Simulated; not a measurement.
## ZnCu2GeS4: unfolded bands

Aim: the bands of ZnCu2GeS4 unfolded onto the small cell's zone, to see what the superstructure does to them.

Program: an electronic-structure code. Level of theory: DFT, LDA, plane-wave PAW, default files, scalar-relativistic, in the first sound run; inputs show where later runs differ. Results are calculated unless marked as measured.

## Step 1: The starting structure

The structure is orthorhombic, space group Pmn2_1 (No. 31). Conventional cell: a = 7.403 Å, b = 6.470 Å, c = 6.152 Å, α = 90.00°, β = 90.00°, γ = 90.00°. Nearest to Ge lie 4 S at 2.24 to 2.25 Å. Nearest to Zn lie 4 S at 2.32 to 2.35 Å. Cu has 4 S at 2.27 to 2.30 Å nearest. S has 1 Ge at 2.25 Å and 2 Cu at 2.28 to 2.30 Å and 1 Zn at 2.35 Å nearest. Nearest to S lie 1 Ge at 2.24 Å and 2 Cu at 2.27 Å and 1 Zn at 2.34 Å. Nearest to S lie 1 Ge at 2.25 Å and 2 Cu at 2.28 Å and 1 Zn at 2.32 Å. Farther neighbours and most contacts between anions are not listed.

## Step 2: Effective bands

The supercell folds the bands of 4 small cells together. Projecting each state on the small cell's wave vectors undoes that and gives the initial-state part of what angle-resolved photoemission maps, without matrix elements.

The input, input.yaml:

```yaml
crystal:
  lattice:
    - [7.4029556, 0.0, 0.0]
    - [0.0, 6.4698406, 0.0]
    - [0.0, 0.0, 6.1520829]
  atoms:
    - { symbol: Ge, position: [0.0, 0.16939163, 0.000319] }
    - { symbol: Ge, position: [0.5, 0.83060837, 0.500319] }
    - { symbol: Zn, position: [0.0, 0.84324272, 0.49938771] }
    - { symbol: Zn, position: [0.5, 0.15675728, 0.99938771] }
    - { symbol: Cu, position: [0.24636144, 0.67245439, 0.00603672] }
    - { symbol: Cu, position: [0.75363856, 0.67245439, 0.00603672] }
    - { symbol: Cu, position: [0.25363856, 0.32754561, 0.50603672] }
    - { symbol: Cu, position: [0.74636144, 0.32754561, 0.50603672] }
    - { symbol: S, position: [0.25495252, 0.66074831, 0.37585625] }
    - { symbol: S, position: [0.74504748, 0.66074831, 0.37585625] }
    - { symbol: S, position: [0.24504748, 0.33925169, 0.87585625] }
    - { symbol: S, position: [0.75495252, 0.33925169, 0.87585625] }
    - { symbol: S, position: [0.0, 0.84263022, 0.878945] }
    - { symbol: S, position: [0.5, 0.15736978, 0.378945] }
    - { symbol: S, position: [0.0, 0.17822431, 0.36656234] }
    - { symbol: S, position: [0.5, 0.82177569, 0.86656234] }
kpoints:
  mp_grid: { grid: [4, 4, 4] }
  band_path:
    path:
      - [0.0, 0.0, 0.0]
      - [0.5, 0.0, 0.0]
      - [0.5, 0.5, 0.0]
      - [0.0, 0.5, 0.0]
      - [0.0, 0.0, 0.0]
      - [0.0, 0.0, 0.5]
      - [0.5, 0.0, 0.5]
      - [0.5, 0.5, 0.5]
      - [0.0, 0.5, 0.5]
      - [0.0, 0.0, 0.5]
    npoints: 5
scf:
  occupations: { method: fermi_dirac, width: 0.02 }
  n_extra_bands: 16
hamiltonian:
  xc: lda
  pseudopotentials: { kind: paw }
output:
  forces: true
  stress: true
  dos:
    projected: true
    de: 0.05
    e_range: [-30, 12]
    nscf_kmesh: { grid: [6, 6, 6] }
  fatbands: true
  eigenstates:
    kpoints:
      - [0.0, 0.0, 0.0]
      - [0.08304783, -0.04190408, 0.0]
      - [0.16609567, -0.08380817, 0.0]
      - [0.2491435, -0.12571225, 0.0]
      - [0.33219133, -0.16761633, 0.0]
      - [0.41523917, -0.20952042, 0.0]
      # [... 48 more points ...]
      - [-0.280251, 0.07811017, -0.5]
      - [-0.335616, -0.005698, -0.5]
    e_range: [-12.0, 8.0]
    unfold: { supercell_matrix: [[2, 0, 0], [-1, -2, 0], [0, 0, -1]] }
```

Command:

```bash
> dft run input.yaml --threads 4 --pin off --max-ram 10240MiB --backend cpu --events-out ev --progress --plain --runs-dir out
```

Numbers of over 12 decimals in the logs are rounded to 6 here.

What it wrote:

```text
scf.n_extra_bands = 16 over 88 filled bands (N_el = 176.0): the run solves 104 bands
Engine: dft, aarch64-unknown-linux-gnu
Pseudopotentials: kind: paw
Pseudopotential: Ge, paw, valence charge 14, recommended cutoff 420 eV (normal), Ge.paw
Pseudopotential: Zn, paw, valence charge 12, recommended cutoff 420 eV (normal), Zn.paw
Pseudopotential: Cu, paw, valence charge 19, recommended cutoff 420 eV (normal), Cu.paw
Pseudopotential: S, paw, valence charge 6, recommended cutoff 420 eV (normal), S.paw
Functional definition: SPW92
  exchange = slater_x
  correlation = pw_c
Crystal: 16 atoms, lattice volume = 294.660 Å³
Basis set: ecut = 420 eV, 5737 PW (Γ)
Bands: 104, of which v1, the nominal top of the filled ones, is band 88 counted from 1 (87 counted from 0)
Symmetry: 4 space group operations
Space group: Pmn21 (ITA 31), of the structure as read, at distance tolerance 6.7e-5 Å
k-points: 27 of 64 (time reversal used)
Non-local potential: Ge, projectors of the file, l = 0: 2, l = 1: 2, l = 2: 3, l = 3: 1
Non-local potential: Zn, projectors of the file, l = 0: 2, l = 1: 2, l = 2: 3, l = 3: 1
Non-local potential: Cu, projectors of the file, l = 0: 3, l = 1: 2, l = 2: 3, l = 3: 1
Non-local potential: S, projectors of the file, l = 0: 2, l = 1: 2, l = 2: 2
PAW form: soft (Blöchl's): semilocal exchange-correlation on the pseudo side does not see the compensation charge
PAW frozen core: Ge, regenerated for the run's functional, and the local potential with it (the file was generated under x = pbe(κ = 0.804, μ = 0.219515), c = pbe(β = 0.066725))
PAW frozen core: Zn, regenerated for the run's functional, and the local potential with it (the file was generated under x = pbe(κ = 0.804, μ = 0.219515), c = pbe(β = 0.066725))
PAW frozen core: Cu, regenerated for the run's functional, and the local potential with it (the file was generated under x = pbe(κ = 0.804, μ = 0.219515), c = pbe(β = 0.066725))
PAW frozen core: S, regenerated for the run's functional, and the local potential with it (the file was generated under x = pbe(κ = 0.804, μ = 0.219515), c = pbe(β = 0.066725))
PAW one-centre angular grid: Ge, 590 points (default); XC on 64 Gauss nodes
PAW one-centre angular grid: Zn, 590 points (default); XC on 64 Gauss nodes
PAW one-centre angular grid: Cu, 590 points (default); XC on 64 Gauss nodes
PAW one-centre angular grid: S, 110 points (default); XC on 64 Gauss nodes
Initial density: superposition of atomic densities (neutral atoms: chi_scale 0, normalization atom), corrected by the library's trained network
Initial wavefunctions: pseudopotential atomic-orbital guess
Functional: x = slater, c = lda
SCF iter   1: F=—  HF=-48110.757297 eV  |F-HF|=—  |Δ(HF+E_count)|=         —  Δρ=1.11e-2  dr2=2.15e-1  ethr=1.77e-3  ⟨swp⟩=6.0  Hψ=10499  notcnv=0  defer=29
preconditioner: auto → Resta (q_TF=auto, 2.504 Å⁻¹)  ε∞=5.8  [insulator: Δε(μ)=0.386 eV  Ē_g=11.790 eV  σ=0.020 eV  W_gap=1.00  n_scr=80 (ndim 8)  ℏωp=26.0 eV  f_vac=0.040  D(μ)=0.00/eV (n_scr^D=0)  ε∞_Penn≈5.8]
SCF iter   2: F=—  HF=-48110.749742 eV  |F-HF|=—  |Δ(HF+E_count)|=   7.56e-3  Δρ=9.16e-3  dr2=1.91e-1  ethr=1.22e-4  ⟨swp⟩=2.0  Hψ=5816  notcnv=0  defer=233
SCF iter   3: F=—  HF=-48110.708981 eV  |F-HF|=—  |Δ(HF+E_count)|=   4.08e-2  Δρ=3.90e-3  dr2=2.63e-2  ethr=1.08e-4  ⟨swp⟩=2.0  Hψ=3668  notcnv=0  defer=233
SCF iter   4: F=—  HF=-48110.702912 eV  |F-HF|=—  |Δ(HF+E_count)|=   6.07e-3  Δρ=1.06e-3  dr2=1.79e-3  ethr=1.49e-5  ⟨swp⟩=2.0  Hψ=3979  notcnv=0  defer=233
SCF iter   5: F=—  HF=-48110.702368 eV  |F-HF|=—  |Δ(HF+E_count)|=   5.44e-4  Δρ=2.90e-4  dr2=1.97e-4  ethr=1.02e-6  ⟨swp⟩=2.6  Hψ=4726  notcnv=0  defer=233
SCF iter   6: F=—  HF=-48110.702343 eV  |F-HF|=—  |Δ(HF+E_count)|=   2.57e-5  Δρ=8.19e-5  dr2=2.35e-5  ethr=1.12e-7  ⟨swp⟩=2.0  Hψ=3613  notcnv=0  defer=233
SCF iter   7: F=—  HF=-48110.702133 eV  |F-HF|=—  |Δ(HF+E_count)|=   2.09e-4  Δρ=4.57e-5  dr2=5.74e-6  ethr=1.33e-8  ⟨swp⟩=2.0  Hψ=3353  notcnv=0  defer=233
SCF iter   8: F=—  HF=-48110.702134 eV  |F-HF|=—  |Δ(HF+E_count)|=   7.13e-7  Δρ=9.28e-6  dr2=2.97e-7  ethr=3.26e-9  ⟨swp⟩=2.0  Hψ=3682  notcnv=0  defer=233
SCF iter   9: F=-48110.702134 eV  HF=-48110.702134 eV  |F-HF|=4.39e-8  |Δ(HF+E_count)|=   8.78e-8  Δρ=6.30e-6  dr2=9.17e-8  ethr=5.68e-11  ⟨swp⟩=9.9  Hψ=11990  notcnv=0
SCF 1 converged in 9 iterations: F = -48110.702134 eV  dr2 = 9.17e-8
  greatest PAW one-centre occupation: 1.000 electrons in one spin orbital (limit 2), on the Cu atom at site 7 (counted from 0), in its partial waves of l = 0
NSCF: frozen V_eff on 46 k-points
NSCF: frozen V_eff on 64 k-points
[...]
SCF converged after 9 iterations
Free energy (F): -48110.702134 eV
Harris-Foulkes:  -48110.702134 eV  (|F-HF|=4.39e-8)
Internal energy: -48110.702134 eV  (E = F + TS)
E sigma→0 (E₀):  -48110.702134 eV
Entropy (-TS):   -0.000000 eV (-0.000 meV/atom)
Fermi energy:    8.345128 eV
--- Per-component energies (eV) ---
  E_band       = -2295.588614
  E_kinetic    = 2550.092249
  E_local      = -32388.221478  (includes V_loc(G=0)·N_el)
  E_nonlocal   = 3917.055013
  E_hartree    = 14174.368490
  E_xc         = -1545.495496
  E_vxc        = -1398.645156  (∫ρ·V_xc dr)
  E_paw        = -18342.273563  (= ΣΔE_a)
  E_vpaw       = -3324.660065  (= ΣTr[D̂ρ^β])
  E_aug_tail   = 0.000586  (compensation charges beyond the density's cutoff)
  E_ewald      = -16486.183090
  E_core_change = 9.955156  (= ΣΔE_core)
  E_smearing   = -0.000000  (= −TS)
  E_closure    = 0.000000  (closes the sum)
  Σ components = -48110.702134   (vs F -48110.702134, Δ=0.00e0)
--- Forces (eV/Å), atoms counted from 1 ---
  atom   1  Ge     0.00000000    -0.03464176     0.00520697
  atom   2  Ge     0.00000000     0.03464176     0.00520697
  atom   3  Zn     0.00000000     0.02266154    -0.00550660
  atom   4  Zn     0.00000000    -0.02266154    -0.00550660
  atom   5  Cu     0.07107916    -0.03324807     0.00718750
  atom   6  Cu    -0.07107916    -0.03324807     0.00718750
  atom   7  Cu    -0.07107916     0.03324807     0.00718750
  atom   8  Cu     0.07107916     0.03324807     0.00718750
  atom   9  S     -0.10410710    -0.18467328    -0.12362620
  atom  10  S      0.10410710    -0.18467328    -0.12362620
  atom  11  S      0.10410710     0.18467328    -0.12362620
  atom  12  S     -0.10410710     0.18467328    -0.12362620
  atom  13  S      0.00000000    -0.25581142     0.02329871
  atom  14  S      0.00000000     0.25581142     0.02329871
  atom  15  S      0.00000000     0.08714928     0.20989040
  atom  16  S      0.00000000    -0.08714928     0.20989040
  max |Σ_I F_I| component: 2.42e-5 eV/Å
--- Stress (GPa, compression-positive) ---
       -3.557733       0.000000       0.000000
        0.000000      -3.662847       0.000000
        0.000000       0.000000      -3.791440
  P = ⅓ Tr σ = -3.6707 GPa (-36.707 kbar)
--- Band table (eV; the first three rows and the last of 27) ---
  k-point 0: bands = [... 84 lower, 7.7921, 7.8856, 7.9116, 8.1136, 8.5763, 9.1346, 10.5205, 10.8323, ... 12 higher]
  k-point 1: bands = [... 84 lower, 7.2811, 7.7249, 7.7557, 7.9783, 8.9871, 9.1799, 10.3580, 10.7840, ... 12 higher]
  k-point 2: bands = [... 84 lower, 7.5559, 7.5559, 7.7428, 7.7428, 9.0520, 9.0520, 10.4049, 10.4049, ... 12 higher]
  k-point 26: bands = [... 84 lower, 6.9366, 6.9366, 7.1211, 7.1211, 9.7367, 9.7367, 10.9349, 10.9349, ... 12 higher]
```

Run time: 3.7 min. Hardware: 4 threads of Arm Neoverse V2, shared host; peak memory 1.7 GiB; 15 min of CPU time.

Reading the cycles: dr2 is the Hartree energy of the density residual (eV), the measure of convergence; HF is the Harris–Foulkes estimate of the energy, which meets the free energy F at convergence.

This step gave:

```
free energy                                    : -48110.7021 eV
Fermi energy                                   : 8.345 eV
symmetry operations                            : 4
pressure                                       : -3.671 GPa
gap on the k-mesh                              : 0.4627 eV
zero of energy                                 : valence-band maximum
share of occupied states in no projected shell : 0.01 of the occupied states in the window
gap on the path                                : 0.4627 eV
least direct gap on the path                   : 0.4627 eV
valence top on path                            : 0 eV
```

A(k,E), total over k along the path and E. Zero: valence-band maximum.

Ten even steps from '0' (0.02 eV⁻¹) to '9' (2.98 eV⁻¹), each cell a mean:
```
543323432123432345444554223222
223343332112343322222222111122
333222333222233333323344433443
111122211111011111111101234210
122222111111112211111222221111
320000000000000134322100001000
853100000000012478543100000000
467643222233566655767875444433
446778777777656544455578987788
667788999887777666666677788887
432223322112233444455433333333
999776665567788999977887778755
235544556675445322333344555664
112444445666642111124454211235
112344444544432111221112444444
322112222222112223222212222222
888888888888888888888888888888
000000000000000000000000000000
111112221111111111111111122222
000000000000000000000000000000
000000000000000000000000000000
000000000000000000000000000000
```
Columns: k along the path (Å⁻¹) from 0 to 4.72 (not evenly spaced); rows upwards: E (eV) from -11.5 to 4.73.

Electronic bands along the path, in eV, zero at the valence-band maximum; v1 is the highest filled band, c1 the lowest empty one:

| point | v4 | v3 | v2 | v1 | c1 | c2 | c3 | c4 |
| --- | --- | --- | --- | --- | --- | --- | --- | --- |
| Γ | -0.32 | -0.23 | -0.20 | 0.00 | 0.46 | 1.02 | 2.41 | 2.72 |
| 0.60 of the way | -0.76 | -0.70 | -0.35 | -0.34 | 1.27 | 1.54 | 2.53 | 2.94 |
| X | -0.62 | -0.62 | -0.57 | -0.57 | 1.63 | 1.63 | 2.71 | 2.71 |
| 0.40 of the way | -0.69 | -0.69 | -0.52 | -0.52 | 1.59 | 1.59 | 2.62 | 2.62 |
| S | -0.88 | -0.88 | -0.76 | -0.76 | 1.72 | 1.72 | 2.86 | 2.86 |
| 0.40 of the way | -0.79 | -0.68 | -0.66 | -0.55 | 1.55 | 1.56 | 2.62 | 2.83 |
| Y | -0.59 | -0.57 | -0.48 | -0.20 | 1.19 | 1.22 | 2.23 | 2.26 |
| 0.60 of the way | -0.74 | -0.39 | -0.32 | -0.06 | 0.94 | 1.24 | 2.50 | 2.55 |
| Γ | -0.32 | -0.23 | -0.20 | 0.00 | 0.46 | 1.02 | 2.41 | 2.72 |
| 0.40 of the way | -0.86 | -0.37 | -0.31 | -0.09 | 0.92 | 0.98 | 2.35 | 2.61 |
| Z | -0.56 | -0.56 | -0.37 | -0.37 | 0.94 | 0.94 | 2.29 | 2.29 |
| 0.40 of the way | -0.71 | -0.71 | -0.56 | -0.56 | 1.22 | 1.22 | 2.51 | 2.51 |
| U | -0.97 | -0.97 | -0.91 | -0.91 | 1.56 | 1.56 | 2.99 | 2.99 |
| 0.40 of the way | -0.96 | -0.96 | -0.86 | -0.86 | 1.52 | 1.52 | 2.83 | 2.83 |
| R | -1.18 | -1.18 | -0.99 | -0.99 | 1.62 | 1.62 | 2.82 | 2.82 |
| 0.60 of the way | -0.99 | -0.99 | -0.81 | -0.81 | 1.28 | 1.28 | 2.46 | 2.46 |
| T | -0.98 | -0.98 | -0.62 | -0.62 | 1.09 | 1.09 | 2.14 | 2.14 |
| 0.60 of the way | -0.89 | -0.89 | -0.46 | -0.46 | 1.10 | 1.10 | 2.19 | 2.19 |
| Z | -0.56 | -0.56 | -0.37 | -0.37 | 0.94 | 0.94 | 2.29 | 2.29 |

Of the projections kept (Ge s, Ge p, Zn s, Zn d, Cu s, Cu d, S s, S p, not projected), the largest for each band there; the rest of the weight can lie on other orbitals:

| point | v4 | v3 | v2 | v1 | c1 | c2 | c3 | c4 |
| --- | --- | --- | --- | --- | --- | --- | --- | --- |
| Γ | S p 0.51 | S p 0.54 | S p 0.54 | S p 0.56 | S s 0.27 | S p 0.39 | Ge p 0.35 | S p 0.26 |
| X | Cu d 0.49 | Cu d 0.49 | S p 0.48 | S p 0.48 | S p 0.51 | S p 0.51 | not projected 0.43 | not projected 0.43 |
| S | Cu d 0.55 | Cu d 0.55 | Cu d 0.52 | Cu d 0.52 | S p 0.55 | S p 0.55 | Ge p 0.38 | Ge p 0.38 |
| Y | Cu d 0.48 | Cu d 0.51 | S p 0.50 | S p 0.51 | S p 0.48 | S p 0.49 | Zn s 0.33 | Ge p 0.31 |
| Γ | S p 0.51 | S p 0.54 | S p 0.54 | S p 0.56 | S s 0.27 | S p 0.39 | Ge p 0.35 | S p 0.26 |
| Z | S p 0.50 | S p 0.50 | S p 0.50 | S p 0.50 | S p 0.39 | S p 0.39 | Ge p 0.32 | Ge p 0.32 |

Peaks of A(k,E) at the labelled points: for each region the eleven nearest the zero at most, each over 6 % of that point's highest, and the highest may be left out; weight and spread sum the levels within three half widths or 0.3 eV, so near peaks share levels. Peaks of the spectral function, the first 40 of 66 rows:

| point | weight on | E (eV) | A (1/eV) | weight near the peak | rms spread of levels (eV) |
| --- | --- | --- | --- | --- | --- |
| Γ | total | -3.21 | 2.115 | 2.303 | 0.201 |
| Γ | total | -2.21 | 2.68 | 2.038 | 0.221 |
| Γ | total | -1.81 | 1.874 | 1.997 | 0.277 |
| Γ | total | -1.49 | 1.31 | 1.021 | 0.207 |
| Γ | total | -0.97 | 1.834 | 0.698 | 0.047 |
| Γ | total | -0.23 | 4.495 | 2.685 | 0.114 |
| Γ | total | 0.45 | 1.844 | 0.647 | 0 |
| Γ | total | 1.01 | 1.318 | 0.507 | 0 |
| Γ | total | 2.43 | 0.704 | 0.44 | 0.156 |
| Γ | total | 2.89 | 1.048 | 1 | 0.206 |
| Γ | total | 3.21 | 1.343 | 0.841 | 0.167 |
| M | total | -3.95 | 3.085 | 1.893 | 0.173 |
| M | total | -3.27 | 1.342 | 0.775 | 0.166 |
| M | total | -1.99 | 3.834 | 3.081 | 0.205 |
| M | total | -0.57 | 1.248 | 0.555 | 0.117 |
| M | total | 1.21 | 1.012 | 0.44 | 0.016 |
| M | total | 2.25 | 1.204 | 0.924 | 0.214 |
| M | total | 2.67 | 1.222 | 0.997 | 0.25 |
| M | total | 3.27 | 1.32 | 0.993 | 0.196 |
| M | total | 3.55 | 1.233 | 0.919 | 0.165 |
| M | total | 4.17 | 1.523 | 1.03 | 0.145 |
| M | total | 4.43 | 1.484 | 1.307 | 0.195 |
| K | total | -4.39 | 2.707 | 2.057 | 0.261 |
| K | total | -3.83 | 1.919 | 1.702 | 0.256 |
| K | total | -3.55 | 1.635 | 1.358 | 0.187 |
| K | total | -2.05 | 3.855 | 2.983 | 0.172 |
| K | total | -1.53 | 2.743 | 2.044 | 0.198 |
| K | total | -0.85 | 1.45 | 0.716 | 0.154 |
| K | total | 1.59 | 0.489 | 0.263 | 0.113 |
| K | total | 2.55 | 1.709 | 0.878 | 0.149 |
| K | total | 3.11 | 0.812 | 0.514 | 0.199 |
| K | total | 3.43 | 0.542 | 0.39 | 0.172 |
| K | total | 3.93 | 0.536 | 0.321 | 0.245 |
| A | total | -4.03 | 1.917 | 2.323 | 0.261 |
| A | total | -3.59 | 2.941 | 2.313 | 0.261 |
| A | total | -3.13 | 2.52 | 1.183 | 0.072 |
| A | total | -2.05 | 3.276 | 2.009 | 0.156 |
| A | total | -1.45 | 2.185 | 1.037 | 0.141 |
| A | total | -0.51 | 4.214 | 2.644 | 0.093 |
| A | total | 0.93 | 1.805 | 0.794 | 0 |

Edge weights, by row:

| state (among the solved points) | E (eV) | k1 | k2 | k3 | weight |
| --- | --- | --- | --- | --- | --- |
| valence top | 0 | 0 | 0 | 0 | 0.727 |
| valence top | 0 | 0 | 0.5 | 0 | 0.23 |
| valence top | 0 | 0.5 | 0.25 | 0 | 0.021 |
| valence top | 0 | 0.5 | 0.75 | 0 | 0.021 |
| conduction bottom | 0.463 | 0 | 0 | 0 | 0.647 |
| conduction bottom | 0.463 | 0 | 0.5 | 0 | 0.219 |
| conduction bottom | 0.463 | 0.5 | 0.75 | 0 | 0.067 |
| conduction bottom | 0.463 | 0.5 | 0.25 | 0 | 0.067 |

The DOS has structure finer than the step of the table below, so its rows give means over 2 eV, whole bins alone (the curve runs from -27.2 to 4.56 eV). Peaks (eV: height): total -25.7: 200, -7.4: 67.8, -3.5: 28.5, -2.1: 50.9; Cu 3d -3.9: 10.3, -3.5: 10.2, -2.1: 47.5, -1.5: 17.8; S 3p -4.6: 10.0, -4.3: 9.90, -3.9: 16.7, -3.5: 15.9; Zn 3d -7.2: 60.1; Ge 4p -13.2: 2.52, -5.7: 1.74, 3.1: 3.84, 3.5: 3.48.

* holds the states left over by the projection beside any projected weight of its own, shared among the starred shells. Table of DOS by E, zero at the valence-band maximum; means over each step; 7 of 12 lines; values in states/eV/cell:

| E (eV) | total | Cu 3d | S 3p | Zn 3d | Ge 4p | S 3s | Cu 4s |
| --- | --- | --- | --- | --- | --- | --- | --- |
| -26 | 10.00 | 0 | 0.00911 | 0 | 3.5e-4 | 0.00691 | 1.7e-4 |
| -24 | 0 | 0 | 0 | 0 | 0 | 0 | 0 |
| -22 | 0 | 0 | 0 | 0 | 0 | 0 | 0 |
| -20 | 0 | 0 | 0 | 0 | 0 | 0 | 0 |
| -18 | 0 | 0 | 0 | 0 | 0 | 0 | 0 |
| -16 | 0.128 | 2.7e-4 | 0.00343 | 1.1e-4 | 5.9e-4 | 0.0716 | 0.0199 |
| -14 | 7.87 | 0.114 | 0.107 | 0.0695 | 0.618 | 5.95 | 0.367 |
| -12 | 0 | 0 | 0 | 0 | 0 | 0 | 0 |
| -10 | 0.541 | 0.00779 | 0.205 | 0.0284 | 6.4e-4 | 0.0743 | 0.0161 |
| -8 | 11.5 | 0.0598 | 1.21 | 9.13 | 0.0872 | 0.319 | 0.0776 |
| -6 | 6.78 | 0.420 | 4.27 | 0.289 | 0.757 | 0.145 | 0.424 |
| -4 | 15.2 | 4.14 | 9.43 | 0.391 | 0.474 | 0.153 | 0.270 |
| -2 | 15.8 | 12.7 | 2.14 | 0.0440 | 0.213 | 0.232 | 0.0561 |
| 0 | 4.28 | 2.15 | 1.82 | 0.0205 | 0.0540 | 0.0595 | 0.0133 |
| 2 | 5.01 | 0.169 | 1.45 | 0.00844 | 0.987 | 0.393 | 0.220 |

Sums over each group's atoms; a table of it gives point samples, which can step over narrow peaks. The DOS of the group by E, zero at the valence-band maximum; 7 of 13 lines; values in states/eV:

| E (eV) | Cu5: Cu 3d | Zn3: Zn 3d | S9: S 3p | S15: S 3p | S13: S 3p | Ge1: Ge 4p | Cu5: Cu 4s |
| --- | --- | --- | --- | --- | --- | --- | --- |
| -8 | 0 | 0 | 0 | 0 | 0 | 0 | 0 |
| -6 | 0.293 | 0.375 | 2.34 | 1.16 | 1.36 | 0.920 | 0.720 |
| -4 | 8.67 | 0.240 | 8.36 | 3.36 | 3.59 | 0.211 | 0.191 |
| -2 | 21.0 | 0.0660 | 0.909 | 0.430 | 0.290 | 0.363 | 0.0764 |
| 0 | 0.0679 | 0.00107 | 0.0231 | 0.0309 | 0.0305 | 8.4e-4 | 8.7e-5 |
| 2 | 0.0108 | 7.7e-4 | 0.0373 | 0.0246 | 0.0181 | 0.211 | 0.0132 |
| 4 | 0.0807 | 0.00573 | 0.602 | 0.490 | 0.377 | 1.16 | 0.623 |

This run's widths, added to any smearing of the DOS itself: Gaussian 0.45 eV, Lorentzian 0.05 eV plus 0.08 an eV of depth. The intensity by binding energy, zero at the valence-band maximum; values in % of the maximum within 13 eV:

| binding energy (eV) | 21.2 eV | 60 eV | 1486.7 eV | 2150 eV | 8047.8 eV |
| --- | --- | --- | --- | --- | --- |
| -1 | 1.33 | 0.965 | 1.26 | 1.35 | 1.24 |
| 0 | 7.91 | 4.86 | 5.56 | 5.82 | 4.17 |
| 1 | 68.0 | 47.3 | 51.4 | 53.5 | 38.0 |
| 2 | 97.6 | 95.9 | 96.4 | 96.7 | 54.8 |
| 3 | 38.2 | 20.0 | 23.6 | 25.0 | 18.6 |
| 4 | 78.6 | 34.1 | 42.0 | 45.3 | 36.1 |
| 5 | 49.4 | 15.5 | 24.8 | 29.3 | 37.7 |
| 6 | 34.5 | 12.8 | 22.5 | 26.7 | 38.5 |
| 7 | 29.9 | 43.0 | 63.6 | 65.0 | 41.6 |
| 8 | 14.2 | 20.3 | 31.1 | 32.6 | 27.6 |
| 9 | 8.99 | 6.23 | 15.1 | 20.7 | 54.8 |
| 10 | 2.27 | 2.06 | 4.83 | 6.33 | 14.1 |
| 11 | 1.04 | 1.31 | 3.87 | 5.34 | 12.4 |
| 12 | - | 1.56 | 6.54 | 9.84 | 25.9 |
| 13 | - | 4.46 | 23.6 | 37.2 | 104 |
| 14 | - | 4.31 | 23.8 | 37.8 | 110 |
| 15 | - | 2.27 | 12.6 | 20.1 | 61.4 |
| 16 | - | 0.913 | 4.57 | 6.84 | 18.7 |
| 17 | - | 0.585 | 2.68 | 3.67 | 8.29 |
| 18 | - | 0.500 | 2.24 | 2.80 | 4.99 |
| 19 | - | 0.505 | 2.29 | 2.66 | 3.62 |
| 20 | - | 0.577 | 2.68 | 2.97 | 3.06 |
| 21 | - | 0.738 | 3.54 | 3.77 | 3.01 |
| 22 | - | 1.07 | 5.23 | 5.45 | 3.52 |
| 23 | - | 1.78 | 8.90 | 9.16 | 5.07 |
| 24 | - | 3.62 | 18.3 | 18.7 | 9.43 |
| 25 | - | 8.78 | 44.7 | 45.5 | 22.0 |
| 26 | - | 12.0 | 61.4 | 62.5 | 29.9 |
| 27 | - | 5.55 | 28.3 | 28.8 | 13.9 |

(Part 1 of 2 ends here.)

[Logs are printed without paths, hosts, clocks, repeated set-up lines and the standing remarks that a program may print on its own settings, such as how far it seeks lower states.]

[Hosts, paths, dates, database ids (printed as entryN), source tags and the programs' standing remarks are cut or masked in the printed files.]

[Maps of the electrostatic potential energy from the program leave out the sawtooth potential of an applied field or a dipole correction, so their vacuum need not be flat; work functions include it.]
